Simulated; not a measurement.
# I_N in GaN (F-43m), charge 0

Aim: the structure, spin and electronic states of I_N in GaN (F-43m) with charge 0. The model is a cell of 54 host atoms with 1 N taken out and 1 I put in.

Main program and level: unnamed code; plane-wave PAW DFT, r2SCAN; relaxation and single points of a defect supercell.

### 1. The starting structure

The cell holds 54 atoms: 27 Ga, 26 N and 1 I. Its edges and angles: a = 9.542 Å, b = 9.542 Å, c = 9.542 Å, α = 60.0°, β = 60.0°, γ = 60.0°. It derives from GaN (space group F-43m). Nearest the centre at fractional (0.417, 0.417, 0.417): I28 at 0.00 Å, Ga29 at 1.95 Å, Ga45 at 1.95 Å, Ga33 at 1.95 Å, Ga27 at 1.95 Å, N46 at 3.18 Å, N34 at 3.18 Å, N16 at 3.18 Å.

As a file:

```xyz
54
Lattice="0.0000 6.7473 6.7473 6.7473 0.0000 6.7473 6.7473 6.7473 0.0000" Properties=species:S:1:pos:R:3 pbc="T T T"
Ga    0.0000    0.0000    0.0000
N     1.1245    1.1245    1.1245
Ga    2.2491    2.2491    0.0000
N     3.3736    3.3736    1.1245
Ga    4.4982    4.4982    0.0000
N     5.6227    5.6227    1.1245
Ga    2.2491    0.0000    2.2491
N     3.3736    1.1245    3.3736
Ga    4.4982    2.2491    2.2491
N     5.6227    3.3736    3.3736
Ga    6.7473    4.4982    2.2491
N     7.8718    5.6227    3.3736
Ga    4.4982    0.0000    4.4982
N     5.6227    1.1245    5.6227
Ga    6.7473    2.2491    4.4982
N     7.8718    3.3736    5.6227
Ga    8.9964    4.4982    4.4982
N    10.1209    5.6227    5.6227
Ga    0.0000    2.2491    2.2491
N     1.1245    3.3736    3.3736
Ga    2.2491    4.4982    2.2491
N     3.3736    5.6227    3.3736
Ga    4.4982    6.7473    2.2491
N     5.6227    7.8718    3.3736
Ga    2.2491    2.2491    4.4982
N     3.3736    3.3736    5.6227
Ga    4.4982    4.4982    4.4982
I     5.6227    5.6227    5.6227
Ga    6.7473    6.7473    4.4982
N     7.8718    7.8718    5.6227
Ga    4.4982    2.2491    6.7473
N     5.6227    3.3736    7.8718
Ga    6.7473    4.4982    6.7473
N     7.8718    5.6227    7.8718
Ga    8.9964    6.7473    6.7473
N    10.1209    7.8718    7.8718
Ga    0.0000    4.4982    4.4982
N     1.1245    5.6227    5.6227
Ga    2.2491    6.7473    4.4982
N     3.3736    7.8718    5.6227
Ga    4.4982    8.9964    4.4982
N     5.6227   10.1209    5.6227
Ga    2.2491    4.4982    6.7473
N     3.3736    5.6227    7.8718
Ga    4.4982    6.7473    6.7473
N     5.6227    7.8718    7.8718
Ga    6.7473    8.9964    6.7473
N     7.8718   10.1209    7.8718
Ga    4.4982    4.4982    8.9964
N     5.6227    5.6227   10.1209
Ga    6.7473    6.7473    8.9964
N     7.8718    7.8718   10.1209
Ga    8.9964    8.9964    8.9964
N    10.1209   10.1209   10.1209
```

Known beforehand: the electronic dielectric constant, 6.00, and the static one, 10.56, computed on the host (DFPT, PBEsol, on the r2SCAN cell), and a cell off the functional's own equilibrium shifts the ionic part.

The cell's shortest repeat is 9.5 Å.

### 2. Relaxing the atoms, r2SCAN

Each atom starts 0.05 Å or so off its site in a random direction: a symmetric start keeps its symmetry, and would miss off-centre moves and Jahn–Teller distortions. Forces are taken on a 2×2×2 shifted mesh.

Contents of q0.relax/input.yaml:

```yaml
crystal:
  lattice:
    - [0.0, 6.74729083, 6.74729083]
    - [6.74729083, 0.0, 6.74729083]
    - [6.74729083, 6.74729083, 0.0]
  atoms:
    - { symbol: Ga, position: [0.0, 0.0, 0.0] }
    - { symbol: "N", position: [0.08333333, 0.08333333, 0.08333333] }
    - { symbol: Ga, position: [0.0, 0.0, 0.33333333] }
    - { symbol: "N", position: [0.08333333, 0.08333333, 0.41666667] }
    - { symbol: Ga, position: [0.0, 0.0, 0.66666667] }
    - { symbol: "N", position: [0.08333333, 0.08333333, 0.75] }
    - { symbol: Ga, position: [0.0, 0.33333333, 0.0] }
    - { symbol: "N", position: [0.08333333, 0.41666667, 0.08333333] }
    - { symbol: Ga, position: [0.0, 0.33333333, 0.33333333] }
    - { symbol: "N", position: [0.08333333, 0.41666667, 0.41666667] }
    - { symbol: Ga, position: [0.0, 0.33333333, 0.66666667] }
    - { symbol: "N", position: [0.08333333, 0.41666667, 0.75] }
    - { symbol: Ga, position: [0.0, 0.66666667, 0.0] }
    - { symbol: "N", position: [0.08333333, 0.75, 0.08333333] }
    - { symbol: Ga, position: [0.0, 0.66666667, 0.33333333] }
    - { symbol: "N", position: [0.08333333, 0.75, 0.41666667] }
    - { symbol: Ga, position: [0.0, 0.66666667, 0.66666667] }
    - { symbol: "N", position: [0.08333333, 0.75, 0.75] }
    - { symbol: Ga, position: [0.33333333, 0.0, 0.0] }
    - { symbol: "N", position: [0.41666667, 0.08333333, 0.08333333] }
    - { symbol: Ga, position: [0.33333333, 0.0, 0.33333333] }
    - { symbol: "N", position: [0.41666667, 0.08333333, 0.41666667] }
    - { symbol: Ga, position: [0.33333333, 0.0, 0.66666667] }
    - { symbol: "N", position: [0.41666667, 0.08333333, 0.75] }
    - { symbol: Ga, position: [0.33333333, 0.33333333, 0.0] }
    - { symbol: "N", position: [0.41666667, 0.41666667, 0.08333333] }
    - { symbol: Ga, position: [0.33333333, 0.33333333, 0.33333333] }
    - { symbol: I, position: [0.41666667, 0.41666667, 0.41666667] }
    - { symbol: Ga, position: [0.33333333, 0.33333333, 0.66666667] }
    - { symbol: "N", position: [0.41666667, 0.41666667, 0.75] }
    - { symbol: Ga, position: [0.33333333, 0.66666667, 0.0] }
    - { symbol: "N", position: [0.41666667, 0.75, 0.08333333] }
    - { symbol: Ga, position: [0.33333333, 0.66666667, 0.33333333] }
    - { symbol: "N", position: [0.41666667, 0.75, 0.41666667] }
    - { symbol: Ga, position: [0.33333333, 0.66666667, 0.66666667] }
    - { symbol: "N", position: [0.41666667, 0.75, 0.75] }
    - { symbol: Ga, position: [0.66666667, 0.0, 0.0] }
    - { symbol: "N", position: [0.75, 0.08333333, 0.08333333] }
    - { symbol: Ga, position: [0.66666667, 0.0, 0.33333333] }
    - { symbol: "N", position: [0.75, 0.08333333, 0.41666667] }
    - { symbol: Ga, position: [0.66666667, 0.0, 0.66666667] }
    - { symbol: "N", position: [0.75, 0.08333333, 0.75] }
    - { symbol: Ga, position: [0.66666667, 0.33333333, 0.0] }
    - { symbol: "N", position: [0.75, 0.41666667, 0.08333333] }
    - { symbol: Ga, position: [0.66666667, 0.33333333, 0.33333333] }
    - { symbol: "N", position: [0.75, 0.41666667, 0.41666667] }
    - { symbol: Ga, position: [0.66666667, 0.33333333, 0.66666667] }
    - { symbol: "N", position: [0.75, 0.41666667, 0.75] }
    - { symbol: Ga, position: [0.66666667, 0.66666667, 0.0] }
    - { symbol: "N", position: [0.75, 0.75, 0.08333333] }
    - { symbol: Ga, position: [0.66666667, 0.66666667, 0.33333333] }
    - { symbol: "N", position: [0.75, 0.75, 0.41666667] }
    - { symbol: Ga, position: [0.66666667, 0.66666667, 0.66666667] }
    - { symbol: "N", position: [0.75, 0.75, 0.75] }
  host:
    repeats: [3, 3, 3]
    atoms:
      - { symbol: Ga, position: [0.0, 0.0, 0.0] }
      - { symbol: "N", position: [0.25, 0.25, 0.25] }
basis:
  ecutwfc: 500
  xc_grid: 2
hamiltonian:
  xc: r2scan
  pseudopotentials: { kind: paw, paw: { folder: soft_1 } }
kpoints:
  mp_grid: { grid: [2, 2, 2], shift: [0.5, 0.5, 0.5] }
scf:
  occupations: { method: fixed }
  max_iter: 80
output:
  forces: true
  charged_corrections:
    epsilon: 6.0
    static_epsilon: 10.56
    defect_position: [0.416667, 0.416667, 0.416667]
relax:
  f_tol: 0.02
  max_steps: 80
  random_displacement: { amplitude: 0.05, seed: 4698 }
checkpoint:
  write: "../q0.relax.run"
  compress: false
  write_wavefunctions: true
  write_every: 100000
```

The run is started by

```
$ dft run input.yaml --threads 4 --pin off --max-ram 15073MiB --backend cpu --events-out ev --progress --plain --runs-dir out
```

Numbers of over 12 decimals in the logs are rounded to 6 here.

What it wrote:

```text
[... repeated set-up lines and file paths are left out, and long positions are rounded to six places ...]
Engine: dft, aarch64-unknown-linux-gnu
Pseudopotentials: kind: paw
Pseudopotential: Ga, paw, valence charge 13, recommended cutoff 500 eV (meta_gga), soft_1/Ga.paw
Pseudopotential: N, paw, valence charge 5, recommended cutoff 500 eV (meta_gga), soft_1/N.paw
Pseudopotential: I, paw, valence charge 17, recommended cutoff 500 eV (meta_gga), soft_1/I.paw
Functional definition: r2SCAN
  parameter k0 = 0.174
  parameter k1 = 0.065
  parameter a1 = 4.9479
  exchange = r2scan_x(k0 = k0, k1 = k1, a1 = a1)
  correlation = r2scan_c
Crystal: 54 atoms, lattice volume = 614.353 Å³
Basis set: ecut = 500 eV, 15593 PW (Γ), exchange–correlation on 144×144×144 points (8 copies of the dense FFT grid, shifted against one another)
Bands: 303, of which v1, the nominal top of the filled ones, is band 249 counted from 1 (248 counted from 0)
Symmetry: 1 space group operations
k-points: 4 of 8 (time reversal used)
Non-local potential: Ga, projectors of the file, l = 0: 2, l = 1: 2, l = 2: 3, l = 3: 1
Non-local potential: N, projectors of the file, l = 0: 2, l = 1: 2, l = 2: 1
Non-local potential: I, projectors of the file, l = 0: 2, l = 1: 2, l = 2: 2, l = 3: 1
PAW form: soft (Blöchl's): semilocal exchange-correlation on the pseudo side does not see the compensation charge
PAW frozen core: Ga, regenerated for the run's functional (the file was generated under x = pbe(κ = 0.804, μ = 0.219515), c = pbe(β = 0.066725))
PAW frozen core: N, regenerated for the run's functional (the file was generated under x = pbe(κ = 0.804, μ = 0.219515), c = pbe(β = 0.066725))
PAW frozen core: I, regenerated for the run's functional (the file was generated under x = pbe(κ = 0.804, μ = 0.219515), c = pbe(β = 0.066725))
PAW one-centre angular grid: Ga, 590 points (default); XC on 160 Gauss nodes
PAW one-centre angular grid: N, 302 points (default); XC on 160 Gauss nodes
PAW one-centre angular grid: I, 590 points (default); XC on 160 Gauss nodes
Initial density: superposition of atomic densities (chi_scale 0.1, normalization cell, long waves kept (reshape's long-wave potential 0.03 eV rms))
Initial wavefunctions: pseudopotential atomic-orbital guess
Functional: x = r2scan, c = r2scan; τ floored in thin density (d = 2e-4 eV/Å³)
SCF iter   1: F=—  HF=-119896.218198 eV  |F-HF|=—  |Δ(HF+E_count)|=         —  Δρ=1.17e-1  dr2=8.13e1  dr2_τ=8.05e0  ethr=3.10e-3  ⟨swp⟩=5.0  Hψ=4191  notcnv=0  defer=204
preconditioner: auto → Resta (q_TF=auto, 2.634 Å⁻¹)  ε∞=4.4  [insulator: Δε(μ)=0.537 eV  Ē_g=17.963 eV  n_scr=180 (ndim 8)  ℏωp=33.1 eV  f_vac=0.000  ε∞_Penn≈4.4]
SCF iter   2: F=—  HF=-119879.394113 eV  |F-HF|=—  |Δ(HF+E_count)|=    1.68e1  Δρ=5.15e-2  dr2=9.23e0  dr2_τ=1.23e0  ethr=3.10e-3  ⟨swp⟩=4.5  Hψ=2349  notcnv=0  defer=208
SCF iter   3: F=—  HF=-119880.192188 eV  |F-HF|=—  |Δ(HF+E_count)|=   7.98e-1  Δρ=1.95e-2  dr2=1.66e0  dr2_τ=1.01e-1  ethr=1.85e-3  ⟨swp⟩=3.2  Hψ=2192  notcnv=0  defer=208
SCF iter   4: F=—  HF=-119880.113150 eV  |F-HF|=—  |Δ(HF+E_count)|=   7.90e-2  Δρ=3.68e-3  dr2=6.56e-2  dr2_τ=4.70e-3  ethr=3.33e-4  ⟨swp⟩=3.2  Hψ=2092  notcnv=0  defer=208
SCF iter   5: F=—  HF=-119880.145942 eV  |F-HF|=—  |Δ(HF+E_count)|=   3.28e-2  Δρ=2.69e-3  dr2=2.55e-2  dr2_τ=9.47e-4  ethr=1.32e-5  ⟨swp⟩=3.5  Hψ=2137  notcnv=0  defer=208
SCF iter   6: F=—  HF=-119880.133396 eV  |F-HF|=—  |Δ(HF+E_count)|=   1.25e-2  Δρ=3.87e-4  dr2=1.08e-3  dr2_τ=6.11e-5  ethr=5.13e-6  ⟨swp⟩=2.8  Hψ=2084  notcnv=0  defer=208
SCF iter   7: F=—  HF=-119880.133424 eV  |F-HF|=—  |Δ(HF+E_count)|=   2.81e-5  Δρ=1.39e-4  dr2=9.20e-5  dr2_τ=9.91e-6  ethr=2.18e-7  ⟨swp⟩=2.5  Hψ=2116  notcnv=0  defer=208
SCF iter   8: F=—  HF=-119880.133504 eV  |F-HF|=—  |Δ(HF+E_count)|=   7.99e-5  Δρ=5.86e-5  dr2=1.73e-5  dr2_τ=2.17e-6  ethr=2.01e-9  ⟨swp⟩=6.2  Hψ=5170  notcnv=0
SCF iter   9: F=-119880.133506 eV  HF=-119880.133508 eV  |F-HF|=1.79e-6  |Δ(HF+E_count)|=   3.66e-6  Δρ=2.21e-5  dr2=2.60e-6  dr2_τ=1.39e-7  ethr=2.01e-9  ⟨swp⟩=4.8  Hψ=4199  notcnv=0
SCF 1 converged in 9 iterations: F = -119880.133506 eV  dr2 = 2.60e-6
  greatest PAW one-centre occupation: 0.999 electrons in one spin orbital (limit 2), on the I atom at site 27 (counted from 0), in its partial waves of l = 2
relax step   1: F+E_penalty+E_count = -119880.13350585 eV  Δ(F+E_penalty+E_count) = +0.000e0 eV  max|allowed force component| = 1.232e1 eV/Å  Δτ_max = 0.0000 Å  (9 SCF iters, dr2 threshold 1.00e-5 eV, accepted)
[... the SCF cycles and remarks between the steps are left out from here to the last step ...]
relax step   2: F+E_penalty+E_count = -119889.75284123 eV  Δ(F+E_penalty+E_count) = -9.619e0 eV  max|allowed force component| = 5.570e0 eV/Å  Δτ_max = 0.1994 Å  (7 SCF iters, dr2 threshold 1.00e-4 eV, accepted)
relax step   3: F+E_penalty+E_count = -119894.53282669 eV  Δ(F+E_penalty+E_count) = -4.780e0 eV  max|allowed force component| = 2.207e0 eV/Å  Δτ_max = 0.1953 Å  (7 SCF iters, dr2 threshold 1.00e-4 eV, accepted)
relax step   4: F+E_penalty+E_count = -119895.79700134 eV  Δ(F+E_penalty+E_count) = -1.264e0 eV  max|allowed force component| = 3.439e-1 eV/Å  Δτ_max = 0.1995 Å  (6 SCF iters, dr2 threshold 1.00e-4 eV, accepted)
relax step   5: F+E_penalty+E_count = -119895.84700644 eV  Δ(F+E_penalty+E_count) = -5.001e-2 eV  max|allowed force component| = 1.106e-1 eV/Å  Δτ_max = 0.0267 Å  (6 SCF iters, dr2 threshold 7.39e-6 eV, accepted)
relax step   6: F+E_penalty+E_count = -119895.84998975 eV  Δ(F+E_penalty+E_count) = -2.983e-3 eV  max|allowed force component| = 4.589e-2 eV/Å  Δτ_max = 0.0066 Å  (6 SCF iters, dr2 threshold 7.64e-7 eV, accepted)
relax step   7: F+E_penalty+E_count = -119895.85140171 eV  Δ(F+E_penalty+E_count) = -1.412e-3 eV  max|allowed force component| = 3.426e-2 eV/Å  Δτ_max = 0.0077 Å  (8 SCF iters, accepted)
relax step   8: F+E_penalty+E_count = -119895.76601039 eV  Δ(F+E_penalty+E_count) = +8.539e-2 eV  max|allowed force component| = 5.643e-1 eV/Å  Δτ_max = 0.1238 Å  (10 SCF iters, rejected (line search))
relax step   9: F+E_penalty+E_count = -119895.85353044 eV  Δ(F+E_penalty+E_count) = -2.129e-3 eV  max|allowed force component| = 5.253e-2 eV/Å  Δτ_max = 0.0095 Å  (10 SCF iters, accepted)
relax step  10: F+E_penalty+E_count = -119895.85613937 eV  Δ(F+E_penalty+E_count) = -2.609e-3 eV  max|allowed force component| = 4.931e-1 eV/Å  Δτ_max = 0.1000 Å  (9 SCF iters, dr2 threshold 1.54e-6 eV, accepted)
relax step  11: F+E_penalty+E_count = -119895.87907327 eV  Δ(F+E_penalty+E_count) = -2.293e-2 eV  max|allowed force component| = 2.731e-1 eV/Å  Δτ_max = 0.0189 Å  (5 SCF iters, dr2 threshold 1.00e-4 eV, accepted)
relax step  12: F+E_penalty+E_count = -119895.94908876 eV  Δ(F+E_penalty+E_count) = -7.002e-2 eV  max|allowed force component| = 5.454e-1 eV/Å  Δτ_max = 0.1421 Å  (7 SCF iters, dr2 threshold 2.29e-5 eV, accepted)
relax step  13: F+E_penalty+E_count = -119895.92986438 eV  Δ(F+E_penalty+E_count) = +1.922e-2 eV  max|allowed force component| = 6.987e-1 eV/Å  Δτ_max = 0.0888 Å  (6 SCF iters, dr2 threshold 9.13e-5 eV, rejected (line search))
relax step  14: F+E_penalty+E_count = -119896.04831487 eV  Δ(F+E_penalty+E_count) = -9.923e-2 eV  max|allowed force component| = 2.877e-1 eV/Å  Δτ_max = 0.0432 Å  (9 SCF iters, accepted)
relax step  15: F+E_penalty+E_count = -119896.04902310 eV  Δ(F+E_penalty+E_count) = -7.082e-4 eV  max|allowed force component| = 2.822e-1 eV/Å  Δτ_max = 0.0641 Å  (6 SCF iters, dr2 threshold 2.30e-5 eV, accepted)
relax step  16: F+E_penalty+E_count = -119896.08095686 eV  Δ(F+E_penalty+E_count) = -3.193e-2 eV  max|allowed force component| = 7.223e-2 eV/Å  Δτ_max = 0.0346 Å  (5 SCF iters, dr2 threshold 2.22e-5 eV, accepted)
relax step  17: F+E_penalty+E_count = -119896.08257228 eV  Δ(F+E_penalty+E_count) = -1.615e-3 eV  max|allowed force component| = 2.830e-2 eV/Å  Δτ_max = 0.0071 Å  (7 SCF iters, accepted)
SCF iter   1: F=—  HF=-119896.082470 eV  |F-HF|=—  |Δ(HF+E_count)|=         —  Δρ=5.00e-4  dr2=7.37e-4  dr2_τ=9.45e-4  ethr=1.39e-6  ⟨swp⟩=5.0  Hψ=2799  notcnv=0  defer=208
SCF iter   2: F=—  HF=-119896.082935 eV  |F-HF|=—  |Δ(HF+E_count)|=   4.65e-4  Δρ=2.50e-4  dr2=1.36e-4  dr2_τ=2.69e-6  ethr=1.48e-7  ⟨swp⟩=2.0  Hψ=2331  notcnv=0  defer=208
SCF iter   3: F=—  HF=-119896.082945 eV  |F-HF|=—  |Δ(HF+E_count)|=   1.00e-5  Δρ=4.71e-5  dr2=1.07e-5  dr2_τ=1.14e-6  ethr=2.72e-8  ⟨swp⟩=2.0  Hψ=2009  notcnv=0  defer=208
SCF iter   4: F=—  HF=-119896.082904 eV  |F-HF|=—  |Δ(HF+E_count)|=   4.09e-5  Δρ=1.99e-5  dr2=2.10e-6  dr2_τ=2.85e-7  ethr=2.15e-9  ⟨swp⟩=3.0  Hψ=1993  notcnv=0  defer=208
SCF iter   5: F=—  HF=-119896.082905 eV  |F-HF|=—  |Δ(HF+E_count)|=   1.28e-7  Δρ=6.07e-6  dr2=2.52e-7  dr2_τ=9.18e-9  ethr=4.22e-10  ⟨swp⟩=2.0  Hψ=1989  notcnv=0  defer=208
SCF iter   6: F=-119896.082905 eV  HF=-119896.082905 eV  |F-HF|=1.94e-8  |Δ(HF+E_count)|=   3.22e-9  Δρ=2.37e-6  dr2=3.26e-8  dr2_τ=1.57e-9  ethr=2.01e-11  ⟨swp⟩=4.0  Hψ=4092  notcnv=0
SCF 18 converged in 6 iterations: F = -119896.082905 eV  dr2 = 3.26e-8
relax step  18: F+E_penalty+E_count = -119896.08290450 eV  Δ(F+E_penalty+E_count) = -3.322e-4 eV  max|allowed force component| = 5.245e-3 eV/Å  Δτ_max = 0.0051 Å  (6 SCF iters, accepted)
NSCF: frozen V_eff on 4 k-points
the band table was solved once a step of the walk had ended and its energy, with any forces and stress, was formed, with the checks that follow a solve (4775 applications of the Hamiltonian). They found nothing against the state; [...]
iter 1 solved again at ethr=6.55e-12 eV; its pass at ethr=3.10e-3 eV (dr2=3.26e-8 eV) is discarded
SCF iter   1: F=—  HF=-119896.082905 eV  |F-HF|=—  |Δ(HF+E_count)|=         —  Δρ=2.37e-6  dr2=3.26e-8  dr2_τ=1.57e-9  ethr=6.55e-12  ⟨swp⟩=1.0  Hψ=3372  notcnv=0
SCF iter   2: F=-119896.082905 eV  HF=-119896.082905 eV  |F-HF|=2.55e-9  |Δ(HF+E_count)|=   1.59e-9  Δρ=1.23e-6  dr2=9.97e-9  dr2_τ=3.10e-10  ethr=6.54e-12  ⟨swp⟩=4.0  Hψ=3834  notcnv=0
SCF 19 converged in 2 iterations: F = -119896.082905 eV  dr2 = 9.97e-9
NSCF: frozen V_eff on 4 k-points
the band table was solved once a step of the walk had ended and its energy, with any forces and stress, was formed, with the checks that follow a solve (3645 applications of the Hamiltonian). They found nothing against the state; [...]
SCF converged after 2 iterations
Free energy (F): -119896.082905 eV
Harris-Foulkes:  -119896.082905 eV  (|F-HF|=2.55e-9)
Internal energy: -119896.082905 eV  (E = F + TS)
E sigma→0 (E₀):  -119896.082905 eV
Fermi energy:    12.796924 eV
--- Per-component energies (eV) ---
  E_band       = -493.063656
  E_kinetic    = 6563.057576
  E_local      = -39167.974650  (includes V_loc(G=0)·N_el)
  E_nonlocal   = -1349.689541
  E_hartree    = 24803.050705
  E_xc         = -3186.681940
  E_vxc        = -3839.320255  (∫ρ·V_xc dr)
  E_paw        = -62487.731164  (= ΣΔE_a)
  E_vpaw       = -12514.391208  (= ΣTr[D̂ρ^β])
  E_aug_tail   = -0.000007  (compensation charges beyond the density's cutoff)
  E_vtau       = 209.153233  (kinetic-family band-sum trace: ∫τ·v_τ [+ j·A + Jᵃ·Aᵃ] dr)
  E_ewald      = -45051.785525
  E_core_change = -18.328359  (= ΣΔE_core)
  E_smearing   = -0.000000  (= −TS)
  E_closure    = 0.000000  (closes the sum)
  Σ components = -119896.082905   (vs F -119896.082905, Δ=0.00e0)
--- Forces (eV/Å), atoms counted from 1 ---
  atom   1  Ga     0.00084184     0.00325585     0.00172566
  atom   2  N     -0.00213436     0.00211375     0.00174294
  [... 9 atoms left out ...]
  atom  12  N     -0.00009874     0.00117026     0.00180341
  [... 3 atoms left out ...]
  atom  16  N     -0.00100965     0.00115262    -0.00013912
  [... 10 atoms left out ...]
  atom  27  Ga    -0.00022104     0.00219858    -0.00151046
  atom  28  I     -0.00307051    -0.00226592    -0.00173165
  atom  29  Ga     0.00263449     0.00349306    -0.00156530
  atom  30  N     -0.00083575    -0.00288701     0.00215835
  [... 2 atoms left out ...]
  atom  33  Ga     0.00276762     0.00004597     0.00305656
  atom  34  N      0.00057691    -0.00492622     0.00005365
  [... 10 atoms left out ...]
  atom  45  Ga    -0.00161167     0.00014289     0.00168354
  atom  46  N      0.00047475    -0.00056846    -0.00000314
  [... 8 atoms left out ...]
  max |Σ_I F_I| component: 4.38e-3 eV/Å
--- Band table (eV) ---
  k-point 0: bands = ["-36.2551", "-36.2546", "-36.2252", "-36.2248", [... 295 left out ...] "19.5063", "19.6748", "19.9747", "20.0963"]
  k-point 1: bands = ["-36.2551", "-36.2546", "-36.2252", "-36.2248", [... 295 left out ...] "19.2172", "19.3555", "19.6774", "19.9082"]
  [... further k-points left out ...]
--- Relaxed structure (18 steps of the walk, 16 accepted, 0 SCFs on fresh bases) ---
  F+E_penalty+E_count = -119896.08290450 eV   max|allowed force component| = 5.245e-3 eV/Å
  atoms:
    - { symbol: Ga, position: [-0.000767, 0.000804, -0.000329] }
    - { symbol: N, position: [0.076832, 0.091333, 0.077259] }
    [... 9 atoms left out ...]
    - { symbol: N, position: [0.078881, 0.416877, 0.754268] }
    [... 3 atoms left out ...]
    - { symbol: N, position: [0.070527, 0.746241, 0.425543] }
    [... 10 atoms left out ...]
    - { symbol: Ga, position: [0.315772, 0.309192, 0.316123] }
    - { symbol: I, position: [0.410322, 0.436537, 0.410654] }
    - { symbol: Ga, position: [0.315667, 0.309009, 0.727094] }
    - { symbol: N, position: [0.417490, 0.416833, 0.754271] }
    [... 2 atoms left out ...]
    - { symbol: Ga, position: [0.299036, 0.769891, 0.299438] }
    - { symbol: N, position: [0.425134, 0.746325, 0.425524] }
    [... 10 atoms left out ...]
    - { symbol: Ga, position: [0.726795, 0.309004, 0.316037] }
    - { symbol: N, position: [0.753902, 0.416885, 0.417849] }
    [... 8 atoms left out ...]
```

Wall time 13 min (4 threads of Arm Neoverse V2, shared host); peak memory 5.4 GiB.

(Continued in part 2 of 2.)

[Logs are printed without paths, hosts, clocks, repeated set-up lines and the standing remarks that a program may print on its own settings, such as how far it seeks lower states.]

[Hosts, paths, dates, database ids (printed as entryN), source tags and the programs' standing remarks are cut or masked in the printed files.]

[A defect's name tells the site on which it was built; relaxed atoms can leave that site.]

[For some hosts the program warned that the k-mesh of the response run may be too coarse for force constants and the static dielectric constant; such warnings are not shown here.]
